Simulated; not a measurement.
# GaN (F-43m): V_N-Pt_Ga, q = 0, part 2 of 2

Aim: the structure, spin and electronic states of V_N-Pt_Ga in GaN (F-43m) with charge 0. The model is a cell of 54 host atoms with 1 site emptied and Pt put on another atom's site.

Plane-wave PAW DFT, r2SCAN; relaxation and single points of a defect supercell.

So far: The starting structure; Relaxing the atoms, r2SCAN.

### Step 3. Single point

Level of this step: plane-wave PAW DFT, r2SCAN; single point of a neutral defect supercell on the structure relaxed with r2SCAN; PAW set soft_1.

This run also reports how far each state near the gap is spread.

Input file q0.point/input.yaml:

```yaml
crystal:
  checkpoint: "../q0.relax.run"
  host: checkpoint
basis:
  ecutwfc: 500
  xc_grid: 2
hamiltonian:
  xc: r2scan
  pseudopotentials: { kind: paw, paw: { folder: soft_1 } }
kpoints:
  mp_grid: { grid: [2, 2, 2], shift: [0.5, 0.5, 0.5] }
scf:
  occupations: { method: fixed }
  max_iter: 80
output:
  forces: true
  eigenvalues: true
  charged_corrections:
    epsilon: 6.0
    static_epsilon: 10.56
    defect_position: [0.375, 0.375, 0.541667]
  eigenstates: { localisation: true }
  populations: true
  band_densities: [{ bands: [v1, v1] }, { bands: [c1, c1] }]
  write_density: true
  write_potential: true
  volumetric_format: npy
  elf: true
checkpoint:
  read: "../q0.relax.run"
  write: "../q0.point.run"
  compress: false
  write_wavefunctions: false
  write_every: 100000
```

The run is started by

```
$ dft run input.yaml --threads 4 --pin off --max-ram 15073MiB --backend cpu --events-out ev --progress --plain --runs-dir out
```

Numbers of over 12 decimals in the logs are rounded to 6 here.

Output:

```text
[...]
crystal.checkpoint: the structure is that of <dir>, a `relax` run, at its step 10: its result, under r2scan at a charge of 0 e; 53 atoms read, 0 with a starting moment; crystal.structure_sha256 for this input is
[...]
Crystal: 53 atoms, lattice volume = 614.353 Å³
Basis set: ecut = 500 eV, 15593 PW (Γ), exchange–correlation on 144×144×144 points (8 copies of the dense FFT grid, shifted against one another)
Bands: 296, of which v1, the nominal top of the filled ones, is band 243 counted from 1 (242 counted from 0)
Symmetry: 1 space group operations
[...]
k-points: 4 of 8 (time reversal used)
[...]
SCF iter   1: F=—  HF=-121119.372656 eV  |F-HF|=—  |Δ(HF+E_count)|=         —  Δρ=1.05e-6  dr2=8.23e-9  dr2_τ=5.85e-10  ethr=5.36e-12  ⟨swp⟩=3.0  Hψ=2929  notcnv=0
[...]
SCF iter   2: F=-121119.372656 eV  HF=-121119.372656 eV  |F-HF|=6.94e-9  |Δ(HF+E_count)|=   1.46e-9  Δρ=1.18e-6  dr2=1.10e-8  dr2_τ=9.34e-10  ethr=1.69e-12  ⟨swp⟩=6.0  Hψ=5388  notcnv=0
SCF 1 converged in 2 iterations: F = -121119.372656 eV  dr2 = 1.10e-8
[...]
SCF converged after 2 iterations
Free energy (F): -121119.372656 eV
[...]
Internal energy: -121119.372656 eV  (E = F + TS)
E sigma→0 (E₀):  -121119.372656 eV
Fermi energy:    10.015067 eV
[...]
--- Forces (eV/Å), atoms counted from 1 ---
  atom   1  Ga    -0.00223164     0.00001436    -0.00900347
  atom   2  N      0.00199202     0.00310980    -0.00211391
  [... 8 atoms left out ...]
  atom  11  Ga     0.00389485     0.00018822     0.00687572
  atom  12  N      0.00686287    -0.00417883     0.00286874
  [... 10 atoms left out ...]
  atom  23  Ga     0.00408147     0.00634619     0.01223580
  atom  24  N     -0.00762134     0.00359485     0.00047268
  [... 2 atoms left out ...]
  atom  27  Ga     0.00619972     0.00491905    -0.00158264
  atom  28  Pt    -0.00673325     0.00297668     0.00172919
  atom  29  N     -0.00396641    -0.00814902    -0.00273570
  [... 2 atoms left out ...]
  atom  32  Ga    -0.00181867    -0.00369414    -0.00122576
  [... 7 atoms left out ...]
  atom  40  Ga    -0.00166374    -0.00814221    -0.00136855
  [... 3 atoms left out ...]
  atom  44  Ga    -0.00893965     0.00012320    -0.00108855
  [... 9 atoms left out ...]
  max |Σ_I F_I| component: 2.46e-3 eV/Å
--- Band table (eV) ---
[...]
[... further k-points left out ...]
--- Löwdin populations: 53 sites ---
  site symbol       q [e]
     0     Ga     12.1616
     1      N      5.8058
  [... 8 atoms left out ...]
    10     Ga     12.1760
    11      N      5.7369
  [... 10 atoms left out ...]
    22     Ga     12.1760
    23      N      5.7370
  [... 2 atoms left out ...]
    26     Ga     12.4628
    27     Pt     17.3031
    28      N      5.7922
  [... 2 atoms left out ...]
    31     Ga     12.4079
  [... 7 atoms left out ...]
    39     Ga     12.1792
  [... 3 atoms left out ...]
    43     Ga     12.4080
  [... 9 atoms left out ...]
  spilling = 0.001795 (of n_electrons = 486.000000)
--- Band densities, each state counted as filled ---
  window                                       electrons  max residual (eV)  cut levels
  bands: [v1, v1]                               2.000000            7.5e-10           0
  bands: [c1, c1]                               2.000000             2.2e-5           0
```

It took 55 s on 4 threads of Arm Neoverse V2, shared host; peak memory 4.3 GiB.

States next to the filling edge at the first k-point, on the run's own zero (eigenstates.tsv). The participation number counts the atoms that a state is spread over, of 53; bands count from 0.

| spin | band | energy (eV) | occupation | participation | largest share on | share |
| --- | --- | --- | --- | --- | --- | --- |
| both | 237 | 9.015 | 2.00 | 25.8 | Pt28 | 0.10 |
| both | 238 | 9.017 | 2.00 | 32.8 | N29 | 0.07 |
| both | 239 | 9.335 | 2.00 | 16.7 | Pt28 | 0.19 |
| both | 240 | 9.437 | 2.00 | 30.4 | N29 | 0.06 |
| both | 241 | 9.482 | 2.00 | 27.9 | Pt28 | 0.11 |
| both | 242 | 9.914 | 2.00 | 7.0 | Pt28 | 0.27 |
| both | 243 | 10.009 | 0.00 | 7.8 | Pt28 | 0.26 |
| both | 244 | 12.629 | 0.00 | 51.7 | Pt28 | 0.03 |
| both | 245 | 13.743 | 0.00 | 22.5 | Pt28 | 0.12 |
| both | 246 | 14.011 | 0.00 | 19.1 | Pt28 | 0.12 |
| both | 247 | 14.131 | 0.00 | 32.9 | Pt28 | 0.07 |

Valence electrons by atom (Löwdin), nearest atoms first, with the excess over far atoms of the same element, which can also hold differences between inequivalent host sites (the log counts sites from 0):

| atom | distance from the centre (Å) | electrons | excess |
| --- | --- | --- | --- |
| Pt28 | 0.31 | 17.303 | - |
| Ga27 | 2.33 | 12.463 | 0.297 |
| Ga44 | 2.41 | 12.408 | 0.242 |
| Ga32 | 2.42 | 12.408 | 0.242 |
| N24 | 2.44 | 5.737 | -0.067 |
| N12 | 2.45 | 5.737 | -0.068 |
| N29 | 2.50 | 5.792 | -0.012 |
| Ga23 | 3.33 | 12.176 | 0.010 |

Smooth density of the highest filled band in the ac plane at fractional y = 0.375, through the centre, with atoms of Ga and N and Pt within 0.45 Å of it.

Values in Å⁻³, 13 rows by 16 columns, each cell a mean:
```
0.00 0.00 0.00 0.00 0.00 0.00 0.01 0.00 0.00 0.00 0.00 0.00 0.00 0.00 0.00 0.00
0.01 0.01 0.00 0.00 0.00 0.01 0.02 0.02 0.01 0.00 0.00 0.00 0.00 0.00 0.00 0.01
0.02 0.02 0.02 0.00 0.01 0.04 0.10 0.05 0.02 0.00 0.00 0.01 0.01 0.00 0.00 0.01
0.01 0.02 0.06 0.01 0.01 0.02 0.13 0.11 0.01 0.00 0.00 0.01 0.01 0.00 0.00 0.00
0.00 0.00 0.01 0.01 0.07 0.12 0.13 0.02 0.01 0.00 0.00 0.00 0.00 0.00 0.00 0.00
0.00 0.00 0.00 0.02 0.09 0.16 0.22 0.06 0.01 0.00 0.00 0.00 0.00 0.00 0.00 0.00
0.01 0.01 0.01 0.01 0.06 0.12 0.12 0.06 0.03 0.01 0.00 0.01 0.01 0.00 0.00 0.01
0.02 0.02 0.04 0.01 0.02 0.05 0.04 0.01 0.02 0.01 0.00 0.02 0.02 0.02 0.00 0.00
0.00 0.00 0.00 0.01 0.00 0.01 0.02 0.02 0.01 0.01 0.00 0.00 0.00 0.00 0.00 0.00
0.00 0.00 0.00 0.00 0.00 0.00 0.01 0.01 0.00 0.00 0.00 0.00 0.00 0.00 0.00 0.00
0.00 0.00 0.00 0.00 0.00 0.00 0.01 0.01 0.00 0.00 0.00 0.01 0.00 0.00 0.00 0.00
0.00 0.01 0.00 0.00 0.00 0.00 0.02 0.01 0.00 0.00 0.00 0.01 0.01 0.01 0.00 0.00
0.00 0.00 0.00 0.00 0.00 0.00 0.01 0.01 0.00 0.00 0.00 0.00 0.01 0.01 0.00 0.00
```
Columns run along a (9.5 Å), rows up along c (9.5 Å). Atoms in or near the plane, at fractional coordinates: Ga at (0.00, 0.00), N at (0.08, 0.08), Ga at (0.00, 0.33), N at (0.08, 0.42), Ga at (0.00, 0.67), N at (0.08, 0.75), Ga at (0.33, 0.00), N at (0.41, 0.10), Ga at (0.33, 0.35), Pt at (0.36, 0.58), N at (0.42, 0.75), Ga at (0.66, 0.01), N at (0.75, 0.09), Ga at (0.67, 0.34) and more.

Smooth density of the lowest empty band in the ac plane at fractional y = 0.375, through the centre, with atoms of Ga and N and Pt within 0.45 Å of it.

Ten steps, logarithmic in the rise over the least value, from '0' (0.00 Å⁻³) to '9' (0.29 Å⁻³), each cell a mean:
```
100000000000000000000000001
100000000001000000000000111
310000000001210000000000123
431221012322331000101100134
554653102565443101232321124
456985201478643210233442113
225886311147742210122232101
101564255533431111101011011
000132489885221000100000001
000011379997432000000000000
000001247888764200100000000
001100246877875310220110000
112310134665676520353232100
122431013332356531255243210
011221011221235432034223210
000001012111023333202101111
000000000000002222100100000
000000000000000111000000000
000000000000000001110000000
000000000001100001210000000
000000000111210000221220000
000110000123210000112542000
000110000012210000001443100
000000000000000000000122111
```
Columns run along a (9.5 Å), rows up along c (9.5 Å). Atoms in or near the plane, at fractional coordinates: Ga at (0.00, 0.00), N at (0.08, 0.08), Ga at (0.00, 0.33), N at (0.08, 0.42), Ga at (0.00, 0.67), N at (0.08, 0.75), Ga at (0.33, 0.00), N at (0.41, 0.10), Ga at (0.33, 0.35), Pt at (0.36, 0.58), N at (0.42, 0.75), Ga at (0.66, 0.01), N at (0.75, 0.09), Ga at (0.67, 0.34) and more.

ELF in the ac plane at fractional y = 0.375, through the centre, with atoms of Ga and N and Pt within 0.45 Å of it. It is the smooth field of the valence electrons, not physical close to the nuclei.

Ten even steps from '_' (0.02) to '@' (0.84), each cell a mean:
```
____::==++==::..____..::--==--::..____..::--++==::..__
....::................::................::............
------::..____..--======--..____..--==++==--..____..--
%%@@@@%%==____..**@@@@@@%%++..__::**@@@@@@%%++..__..++
%%@@@@@@%%--__..++@@@@%%@@%%++..::++@@@@%%@@%%==..::++
##@@####@@**::..::##@@####@@##::::::##@@**##@@##::::--
--##@@%%@@##--::::--##@@@@@@##--....::##@@@@@@##--....
__::**%%%%**::--++--::==##%%**::______::**%%@@**::____
__..::====::::==****==--::----::..____..::==++==::..__
............::++********==::............::............
====--::__..--==****##**++--..__..--======--..____::--
@@@@@@##--..::====++****==----....++%%@@@@%%==..__::**
@@@@%%@@##--::==++======----==--::==%%@@%%@@%%==..::++
##@@**##@@**::::--==++==--====--::::##@@####@@##::::--
--##@@@@@@##::....::==++++++--::....::##@@@@@@##--....
__::**@@@@##::______::--++++--::..____::**%%@@##--____
__..::==++==::..____..::----::::..____..::==++==::..__
....::..........::..::::::......::::....::............
====--::..____..==++**++==..____::==++++==--..____..--
%%@@@@%%==..__::**@@@@@@%%++..__::**@@@@@@%%++..__::++
@@@@%%@@%%==..::++@@@@##%%%%++..::++@@@@##@@%%++....++
##@@####@@##::..::##@@####@@##::::::##@@####@@##::..::
--##@@%%@@##--....::##@@@@@@##::....::##@@@@@@##--....
__::**%%@@##--______::++%%%%**::______::**%%%%**--..__
```
Columns run along a (9.5 Å), rows up along c (9.5 Å). Atoms in or near the plane, at fractional coordinates: Ga at (0.00, 0.00), N at (0.08, 0.08), Ga at (0.00, 0.33), N at (0.08, 0.42), Ga at (0.00, 0.67), N at (0.08, 0.75), Ga at (0.33, 0.00), N at (0.41, 0.10), Ga at (0.33, 0.35), Pt at (0.36, 0.58), N at (0.42, 0.75), Ga at (0.66, 0.01), N at (0.75, 0.09), Ga at (0.67, 0.34) and more.

From the caveats of place-levels on the r2SCAN run of this state at a 2×2×2 shifted mesh, each cut to its opening words:

- charge 0: its displacements don't fall off away from the defect: farther atoms stand 0.017 Å off the host's places
- charge 0: filled levels lie above empty ones at the fixed electron count

### Step 4. Outcome

| Item | Value |
| --- | --- |
| charge | 0 |
| total moment | none, the run has no spin polarisation |
| energy over the lowest state of this charge, uncorrected | 0.23 eV |
| energy gained in the first finished relaxation of this state as set up | 3.07 eV, from the randomly displaced start |
| largest displacement from the ideal sites | 0.68 Å |
| atoms nearest to the centre | Pt 0.31, Ga 2.33, Ga 2.41, Ga 2.42, N 2.44, N 2.45, N 2.50 Å |
| states at the filling edge | highest filled above lowest empty |

What this shows: At charge 0 the cell relaxes by 3.07 eV from its start (a figure that depends in part on that start) in its first finished relaxation; after the last one (r2SCAN) atoms stand up to 0.68 Å from the ideal sites. place-levels (r2SCAN) holds charge 0 at 2 μB (lowest) and 0 μB (0.23 eV over the lowest), and puts (+1/0) at 0.19 eV and (0/−1) at 0.81 eV above the valence top, with a gap of 2.17 eV. Another run of this charge, with another spin or start, lies 0.23 eV lower under r2SCAN at a 2×2×2 shifted mesh, so this is not the ground state. The energy fell by 3.066 eV from the randomly displaced start; against the sites as typed, Pt28 ends farthest off, by 0.68 Å, once the mean shift is taken out. Under r2SCAN at a 2×2×2 shifted mesh, the highest filled level lies above the lowest empty one, over k-points or spin channels, which fixed occupations don't describe. Limits: r2SCAN makes the gap too small and tends to spread out bound carriers; spin–orbit coupling, which can matter with heavy atoms, is left out.

[Logs are printed without paths, hosts, clocks, repeated set-up lines and the standing remarks that a program may print on its own settings, such as how far it seeks lower states.]

[Hosts, paths, dates, database ids (printed as entryN), source tags and the programs' standing remarks are cut or masked in the printed files.]

[A defect's name tells the site on which it was built; relaxed atoms can leave that site.]

[For some hosts the program warned that the k-mesh of the response run may be too coarse for force constants and the static dielectric constant; such warnings are not shown here.]
